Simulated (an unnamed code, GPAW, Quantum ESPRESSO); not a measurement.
# Angle-resolved view of monolayer T-HfTe2, part 7 of 7

Wanted: the bands by layer, the work function or ionisation potential, and valence spectra of monolayer T-HfTe2.

What experiments report for this system:
- Band energy, lower Te 5p valence band against Fermi level: -0.57 eV (ARPES; single layer grown by MBE on HOPG; 10 K; Measured in the low-temperature CDW state, relative to the Fermi level rather than the valence band top; passing remark). “Observation of possible excitonic charge density waves and metal-insulator transitions in atomically thin semimetals”, 2024, arxiv:2401.13886.

unnamed code, Quantum ESPRESSO 7.5 and GPAW 26.7.0; DFT, PBEsol, plane-wave PAW, default files, scalar-relativistic (the session's first sound run).

So far, work function, upper face (eV): step 3 (relaxing the atoms, PBEsol) 4.76; step 4 (bands by layer, PBEsol) 4.76; step 5 (with spin–orbit coupling, PBEsol spin-orbit) 4.72; step 7 (Quantum ESPRESSO: planar potential) 4.75.

## (10) The same cell in GPAW

This step: DFT, PBEsol, PAW datasets of GPAW, plane waves, scalar-relativistic (GPAW 26.7.0).

GPAW, with its own PAW datasets and plane waves, is a further check on the main run's cell.

run.py reads:

```python
import json
import numpy as np
from ase import Atoms
from ase.parallel import paropen
from gpaw import GPAW, PW, FermiDirac, Mixer, MixerDif, setup_paths

setup_paths.insert(0, '.')
atoms = Atoms(['Te', 'Hf', 'Te'],
              cell=[[3.821094, 0.0, 0.0], [-1.910547, 3.309164, -0.0], [0.0, -0.0, 18.478216]],
              scaled_positions=[[0.333333, 0.666667, 0.597467], [-0.0, 0.0, 0.5], [0.666667, 0.333333, 0.402533]],
              pbc=(True, True, True))
params = dict(mode=PW(420),
              xc='PBEsol',
              kpts={'size': (12, 12, 1), 'gamma': True},
              occupations=FermiDirac(0.05),
              nbands=-8,
              maxiter=200,
              txt='gs.txt',
              mixer=Mixer(0.05, 8, 80))
atoms.calc = calc = GPAW(**params)
atoms.get_potential_energy()
ef = calc.get_fermi_level()
nk, ns = len(calc.get_ibz_k_points()), calc.get_number_of_spins()
out = dict(free=atoms.get_potential_energy(force_consistent=True), ef=ef, nel=calc.get_number_of_electrons(), cell=atoms.cell[:], frac=atoms.get_scaled_positions(wrap=False),
           eig=[[calc.get_eigenvalues(k, s) for k in range(nk)] for s in range(ns)], forces=atoms.get_forces(apply_constraint=False))
out['v'] = calc.get_electrostatic_potential().mean(axis=(0, 1))
out['site_potential'] = calc.get_atomic_electrostatic_potentials()
dos = calc.dos(shift_fermi_level=False)
e = ef + np.arange(-30, 12, 0.05)
out['e'], out['dos'] = e - ef, dos.raw_dos(e, width=0.15)
kpts = [[0.333333, 0.333333, 0.0], [0.316667, 0.316667, 0.0], [0.3, 0.3, 0.0], [0.283333, 0.283333, 0.0], ..., [0.35, 0.3, 0.0]]  # list cut here
bands = calc.fixed_density(kpts=kpts, symmetry='off', txt='bands.txt', convergence={'bands': -2})
out['band_e'] = [[bands.get_eigenvalues(k, s) for k in range(len(kpts))] for s in range(ns)]
bands.write('bands.gpw', mode='all')
with paropen('out.json', 'w') as f:
    json.dump(out, f, default=lambda a: a.tolist())
```

Started as:

```sh
$ gpaw-setup -f PBEsol Te > setup.log
$ gpaw-setup -f PBEsol Hf > setup.log
$ OMP_NUM_THREADS=1 mpirun -n 4 gpaw python run.py > run.log
```

Numbers of over 12 decimals in the logs are rounded to 6 here.

Output:

```text
__  _  _
 | _ |_)|_||  |
 |__||  | ||/\| - 26.7.0

units:  Angstrom and eV
cores:  4
OpenMP: True

Versions:

Paths:

Git-hashes:

OMP_NUM_THREADS: 1

Environment variables:
  GPAW_CPUPY:          False
  GPAW_DEBUG:          False
  GPAW_MPI_BACKEND:    cgpaw
  GPAW_MPI_OPTIONS:    None
  GPAW_NO_C_EXTENSION: False
  GPAW_NO_GPU_MPI:     False
  GPAW_TRACE:          False
  GPAW_USE_GPUS:       False

Input parameters:
  mode=PW(ecut=420.0),
  kpts=MonkhorstPack(size=(12, 12, 1), gamma=True),
  maxiter=200,
  mixer=Pulay(name='pulay', nmaxold=8, beta=0.05, weight=80, sigma=0.015, g_ss=None),
  nbands=-8,
  occupations=Occupations(name='fermi-dirac', width=0.05, fixmagmom=False),
  xc=XC(name='PBEsol')

Diagonalizing LCAO Hamiltonian
Converting LCAO to pw mode

         Te

       Hf

             Te

Atoms  # Å, Bohr magnetons
|   | symbol |         x |        y |         z |    initial magnetic moments |
|---|--------|-----------|----------|-----------|-----------------------------|
| 0 |     Te | -0.000002 | 2.206110 | 11.040124 | ( 0.0000,  0.0000,  0.0000) |
| 1 |     Hf |  0.000000 | 0.000000 |  9.239108 | ( 0.0000,  0.0000,  0.0000) |
| 2 |     Te |  1.910549 | 1.103054 |  7.438092 | ( 0.0000,  0.0000,  0.0000) |

Unit cell  # Å
| periodic |         x |         y |         z |   lengths |     angles |
|----------|-----------|-----------|-----------|-----------|------------|
|      yes |  3.821094 |  0.000000 |  0.000000 |  3.821094 |  90.000000 |
|      yes | -1.910547 |  3.309164 | -0.000000 |  3.821094 |  90.000000 |
|      yes |  0.000000 | -0.000000 | 18.478216 | 18.478216 | 120.000004 |

Number of symmetries: 2
Symmetry operations  # r_c * U_cc + t_c -> r_c
|   | kind |            matrix            |
|---|------|------------------------------|
| 0 |  E   |  1, 0, 0,  0, 1, 0,  0, 0, 1 |
| 1 |  i   | -1, 0, 0,  0,-1, 0,  0, 0,-1 |

BZ-sampling:
  Number of BZ points: 144
  Number of IBZ points: 74

  Monkhorst-Pack size: [12, 12, 1]
  Monkhorst-Pack shift: [0.041667, 0.041667, 0.0]

K-points  # in reciprocal-cell coordinates
|     |                                coordinates |     weight |
|-----|--------------------------------------------|------------|
|   0 | ( -0.00000000,  -0.00000000,   0.00000000) | 0.00694444 |
|   1 | ( -0.00000000,   0.08333333,   0.00000000) | 0.01388889 |
|   2 | ( -0.00000000,   0.16666667,   0.00000000) | 0.01388889 |
|   3 | ( -0.00000000,   0.25000000,   0.00000000) | 0.01388889 |
|   4 | ( -0.00000000,   0.33333333,   0.00000000) | 0.01388889 |
|   5 | ( -0.00000000,   0.41666667,   0.00000000) | 0.01388889 |
|   6 | ( -0.00000000,   0.50000000,   0.00000000) | 0.00694444 |
|   7 | (  0.08333333,  -0.41666667,   0.00000000) | 0.01388889 |
|   8 | (  0.08333333,  -0.33333333,   0.00000000) | 0.01388889 |
|   9 | (  0.08333333,  -0.25000000,   0.00000000) | 0.01388889 |
| ... |                                            |            |
|  73 | (  0.50000000,   0.50000000,   0.00000000) | 0.00694444 |

Plane wave coefficients: 4607
Cutoff: 420.0 eV

Spin-components: 1 (collinear spins)
Bands:           20
Projectors:      16
Spin-degeneracy: 2
Datatype:        complex128

  Storage: CPU
  Wave functions: 108_004_480 bytes (27_001_120 per core)
  Projectors: 124_205_152 bytes (31_051_288 per core)

Parallelization:
  kpt:    4
  domain: 1
  band:   1

Density:
  Valence electrons: 24.0
  Components: 1
  Grid points: [20 20 90]
  Charge: 0.0  # |e|

Potential:
  Grid points: [20 20 90]

species:
  Te:
    name:    Tellurium
    Z:       52.0
    valence: 6
    core:    46
    charge:  0.0  # [|e|]
    compensation charges:
      type: gauss
      rc: 0.36  # [Å]
      lmax: 2
    cutoffs:
      filter: 2.09  # [Å]
      core: 3.17  # [Å]
    projectors
    | kind |    occ | energy [eV] | rcut [Å] |
    |------|--------|-------------|----------|
    |   5s |  2.000 |     -15.132 |    1.180 |
    |   5p |  4.000 |      -5.970 |    1.196 |
    |    s |        |      12.080 |    1.180 |
    |    p |        |      21.241 |    1.196 |
    |    d |        |       0.000 |    1.238 |

    Using partial waves for Te as LCAO basis

  Hf:
    name:    Hafnium
    Z:       72.0
    valence: 12
    core:    60
    charge:  0.0  # [|e|]
    compensation charges:
      type: gauss
      rc: 0.41  # [Å]
      lmax: 2
    cutoffs:
      filter: 2.36  # [Å]
      core: 4.02  # [Å]
    projectors
    | kind |    occ | energy [eV] | rcut [Å] |
    |------|--------|-------------|----------|
    |   5s |  2.000 |     -66.855 |    1.397 |
    |   6s |  2.000 |      -5.120 |    1.397 |
    |   5p |  6.000 |     -35.615 |    1.307 |
    |   6p |  0.000 |      -1.375 |    1.307 |
    |   5d |  2.000 |      -2.724 |    1.334 |
    |    d |        |      24.487 |    1.334 |

    Using partial waves for Hf as LCAO basis

Reference energy: -779186.192474  # eV

eigensolver:
  PPCG
  Converge bands: occupied
  niter=2

density mixing:
  Pulay-Mixer
  Linear mixing parameters: 0.05
  Old densities: 8
  Fourier metric: weight=80, sigma=0.015

occupation numbers:
  Fermi-Dirac:
    width: 0.0500  # eV

poisson solver:
  ecut: 3360.0  # eV

xc functional:
  name: PBEsol with 2 nearest neighbor stencil

convergence criteria:
- Maximum [total energy] change in last 3 cyles: 0.0005 eV / valence electron
- Maximum integral of absolute [dens]ity change: 0.0001 electrons / valence electron
- Maximum integral of absolute [eigenst]ate change: 4e-08 eV^2 / valence electron
maximum number of iterations: 200

SCF iterations
|iter     |      energy | eigst |  dens |
|---------|-------------|-------|-------|
|iter:   1|  -17.757451 | -0.13 |       |
|iter:   2|  -17.729112 | -1.89 | -1.19 |
|iter:   3|  -17.565199 | -1.60 | -1.22 |
|iter:   4|  -17.563154 | -2.61 | -1.51 |
|iter:   5|  -17.562829c| -3.48 | -1.64 |
|iter:   6|  -17.573379c| -2.74 | -1.81 |
|iter:   7|  -17.564323c| -3.18 | -2.05 |
|iter:   8|  -17.564600c| -4.48 | -2.54 |
|iter:   9|  -17.563369c| -3.87 | -2.50 |
|iter:  10|  -17.563373c| -5.26 | -3.70 |
|iter:  11|  -17.563374c| -5.63 | -3.67 |
|iter:  12|  -17.563374c| -6.35 | -4.44c|
|iter:  13|  -17.563373c| -6.82 | -4.48c|
|iter:  14|  -17.563373c| -7.31 | -5.01c|
|iter:  15|  -17.563373c| -7.62c| -5.38c|

Converged in 15 steps
Energy contributions relative to reference atoms: (reference = -779186.192474)

Energy contributions:
  Kinetic:          29.500658
  Coulomb:         -29.596108
  Zero:             -0.212707
  External:          0.000000
  Xc:              -17.252371
  Entropy:          -0.005692
  Spinorbit:         0.000000
  ----------------------------
  Free energy:     -17.566219
  Extrapolated:    -17.563373

dipole moment: (-6.936371, -12.014145, -0.000604)  # |e|*Ang

Fermi level: -0.482
Eigenvalues  # (at kpt = [-0.000, -0.000, 0.000])
| band index |      eig [eV] | occ [0-2] |
|------------|---------------|-----------|
|          0 |       -62.896 |     2.000 |
|        ... |               |           |
|          2 |       -31.708 |     2.000 |
|          3 |       -31.708 |     2.000 |
|          4 |       -12.662 |     2.000 |
|          5 |       -11.644 |     2.000 |
|          6 |        -5.208 |     2.000 |
|          7 |        -2.258 |     2.000 |
|          8 |        -2.258 |     2.000 |
|          9 |        -2.100 |     2.000 |
|         10 |         0.278 |     0.000 |
|         11 |         0.278 |     0.000 |
|         12 |         0.433 |     0.000 |
|         13 |         0.635 |     0.000 |
|         14 |         0.635 |     0.000 |
|         15 |         3.542 |     0.000 |
|         16 |         3.988 |     0.000 |
|         17 |         3.988 |     0.000 |
|        ... |               |           |
|         19 |         4.524 |     0.000 |

No gap
No difference between direct/indirect transitions

Forces  # eV/Ang
|        x |        y |        z |
|----------|----------|----------|
|  0.00001 |  0.00002 |  0.05202 |  # Te   0
|  0.00000 |  0.00000 |  0.00000 |  # Hf   1
| -0.00001 | -0.00002 | -0.05202 |  # Te   2

```

Numbers from this step:

```
free energy               : -17.57 eV
Fermi energy              : -0.4817 eV
work function, upper face : 4.774 eV
work function, lower face : 4.774 eV
DOS at the Fermi level    : 0.704 states/eV/cell
```

A(k,E), total over k along the path and E. Zero: Fermi level.

Ten even steps from '0' (0.01 eV⁻¹) to '9' (4.86 eV⁻¹), each cell a mean:
```
000012333336963210000000002200
000000001115752232100000021000
000000000034133211222111210000
000000001231003221112233100000
000000013220001223322222000000
000001333521012433222222200000
000122244334343332332111220000
112323533335753343345554454211
664354121122123112111233446666
445741221210001211201233345544
113223322100000022333211111311
232123420000000001332100001232
643344320000000002322333333346
332320012210001222122000000123
111100000122222100002200001321
000000000000000000000122232000
000000000000000000000001100000
000000000000000000000000000000
000000000000000000000000000000
000000000000000000000000000000
000000000000000000000000000000
000000000000000000000000000000
```
Columns: k along the path (Å⁻¹) from 0 to 2.59; rows upwards: E (eV) from -7.7 to 1.19.

Peaks of A(k,E) at the labelled points: for each region the eleven nearest the zero at most, each over 6 % of that point's highest, and the highest may be left out; weight and spread sum the levels within three half widths or 0.3 eV, so near peaks share levels. Peaks of the spectral function:

```csv
point,weight on,E (eV),A (1/eV),weight near the peak,rms spread of levels (eV)
K,total,-4.28,2.501,1,0
K,total,-3.78,4.478,2,0
K,total,-2.64,2.681,3,0.203
K,total,-2.22,4.528,3,0.203
K,top,-4.28,0.705,0.283,0
K,top,-3.78,1.211,0.538,0
K,top,-2.64,0.962,0.928,0.212
K,top,-2.22,1.26,0.928,0.212
K,middle,-4.28,0.199,0.071,0
K,middle,-3.78,0.541,0.245,0
K,middle,-2.22,0.948,0.454,0.07
Γ,total,-4.72,2.142,1,0
Γ,total,-1.76,5.356,3,0.074
Γ,total,0.8,6.098,5,0.16
Γ,total,1.08,5.743,5,0.16
Γ,top,-4.72,0.537,0.251,0
Γ,top,-1.72,1.068,0.635,0.079
Γ,top,0.78,1.785,1.049,0.121
Γ,middle,-4.72,0.725,0.34,0
Γ,middle,-1.78,1.408,0.701,0.049
Γ,middle,1.12,1.928,1.071,0.101
M,total,-5.22,2.171,1,0
M,total,-3.88,2.211,1,0
M,total,-2.7,2.354,1,0
M,total,-2.02,3.095,2,0.103
M,total,-1.9,3.077,2,0.103
M,total,-0.78,2.32,1,0
M,total,-0.1,2.271,1,0
M,top,-5.22,0.572,0.263,0
M,top,-3.88,0.751,0.343,0
M,top,-2.7,0.606,0.256,0
M,top,-1.88,0.853,0.536,0.103
M,top,-0.78,0.739,0.328,0
M,top,-0.1,0.409,0.172,0
M,middle,-5.22,0.278,0.128,0
M,middle,-3.88,0.151,0.062,0
M,middle,-2.7,0.596,0.267,0
M,middle,-1.88,0.495,0.291,0.1
M,middle,-0.78,0.173,0.06,0
M,middle,-0.1,0.577,0.263,0
```

From the Fermi level. The planar mean, electrostatic potential by z:

```
z (Å)  planar mean, electrostatic potential (eV)
    0                                       4.77
    1                                       4.77
    2                                       4.77
    3                                       4.77
    4                                       4.77
    5                                       4.72
    6                                       3.83
    7                                      -8.46
    8                                      -7.27
    9                                      -13.3
   10                                      -4.87
   11                                      -16.8
   12                                       1.15
   13                                       4.57
   14                                       4.76
   15                                       4.77
   16                                       4.77
   17                                       4.77
   18                                       4.77
```

The DOS has structure finer than the step of the table below, so its rows give means over 0.5 eV, whole bins alone (the curve runs from -13.4 to 4.25 eV). Peaks (eV: height): -10.65: 4.81, -3.85: 4.35, -2.65: 3.78, -2.25: 4.56, -1.75: 4.88, 2.95: 3.50, 3.65: 4.13.

DOS against E, zero at the Fermi level; means over each step:

| E (eV) | DOS (states/eV/cell) |
| --- | --- |
| -13.0 | 0 |
| -12.5 | 0.0234 |
| -12.0 | 0.530 |
| -11.5 | 0.826 |
| -11.0 | 2.79 |
| -10.5 | 3.74 |
| -10.0 | 0.0986 |
| -9.5 | 0 |
| -9.0 | 0 |
| -8.5 | 0 |
| -8.0 | 0 |
| -7.5 | 0 |
| -7.0 | 0 |
| -6.5 | 0 |
| -6.0 | 0 |
| -5.5 | 0.0514 |
| -5.0 | 0.836 |
| -4.5 | 1.69 |
| -4.0 | 2.78 |
| -3.5 | 2.09 |
| -3.0 | 2.48 |
| -2.5 | 3.45 |
| -2.0 | 4.28 |
| -1.5 | 3.20 |
| -1.0 | 1.89 |
| -0.5 | 0.787 |
| 0.0 | 0.789 |
| 0.5 | 1.37 |
| 1.0 | 1.73 |
| 1.5 | 1.51 |
| 2.0 | 2.19 |
| 2.5 | 2.29 |
| 3.0 | 2.72 |
| 3.5 | 2.96 |
| 4.0 | 2.32 |

Levels are drawn here with a half width of 0.15 eV, so heights of A(k,E) don't compare between steps with other widths.

## (11) Cross-check between programs

Each program ran the same cell and functional with its own potentials and basis. Levels are from each run's zero of energy.

```
                      quantity  unnamed    QE   GPAW
work function, upper face (eV)    4.76   4.75   4.77
               level at K (eV)   -4.30  -4.33  -4.30
               level at K (eV)   -3.78  -3.81  -3.79
               level at K (eV)   -2.64  -2.66  -2.65
               level at K (eV)   -2.22  -2.24  -2.21
               level at Γ (eV)   -1.61  -1.65  -1.62
               level at Γ (eV)    0.77   0.74   0.76
               level at Γ (eV)    0.91   0.92   0.92
               level at Γ (eV)    1.12   1.14   1.12
               level at M (eV)   -2.06  -2.07  -2.06
               level at M (eV)   -1.86  -1.88  -1.86
               level at M (eV)   -0.77  -0.79  -0.78
               level at M (eV)   -0.11  -0.11  -0.10
```

## (12) Summary of results

```yaml
work_function: 4.76 eV
```

What this shows: The Fermi level of monolayer T-HfTe2 lies 4.76 eV below the vacuum. At 21.2 eV the valence spectrum has its highest listed peaks within 10.8 eV at 0.1 eV (Hf 5d), 1.9 eV (Hf 5d) and 3.8 eV (Te 5p). At 1486.7 eV the valence spectrum has its highest listed peak within 13 eV at 12.5 eV (Hf 4f). The shell named is the one with most of the intensity, cross sections included, not always the one with most states there. In the main run, from 1486.7 eV towards hard X-rays the Te 5s share grows by 16 points, as its cross section falls more slowly with photon energy than those of the shells it gains on. With spin-orbit coupling on, the work function moves from 4.76 to 4.72 eV. The plane-wave programs agree on the work function, upper face to 0.03 eV. Over the 12 levels in this table, those of QE differ from the unnamed code's by 0.018 eV on average and 0.037 eV at most, matching each to the nearest level within 0.3 eV. Over the 12 levels in this table, those of GPAW differ from the unnamed code's by 0.005 eV on average and 0.011 eV at most, matching each to the nearest level within 0.3 eV. No difference from the measured values is worked out, since they weren't matched one to one with these outputs. Semilocal functionals put filled localised shells such as Hf 4f too near the top of the filled states. Small or evenly spaced maxima in the DOS and spectra can be ripples of the k-mesh.

[Logs are printed without paths, hosts, clocks, repeated set-up lines and the standing remarks that a program may print on its own settings, such as how far it seeks lower states.]

[Hosts, paths, dates, database ids (printed as entryN), source tags and the programs' standing remarks are cut or masked in the printed files.]

[Maps of the electrostatic potential energy from the unnamed code leave out the sawtooth potential of an applied field or a dipole correction, so their vacuum need not be flat; work functions include it.]
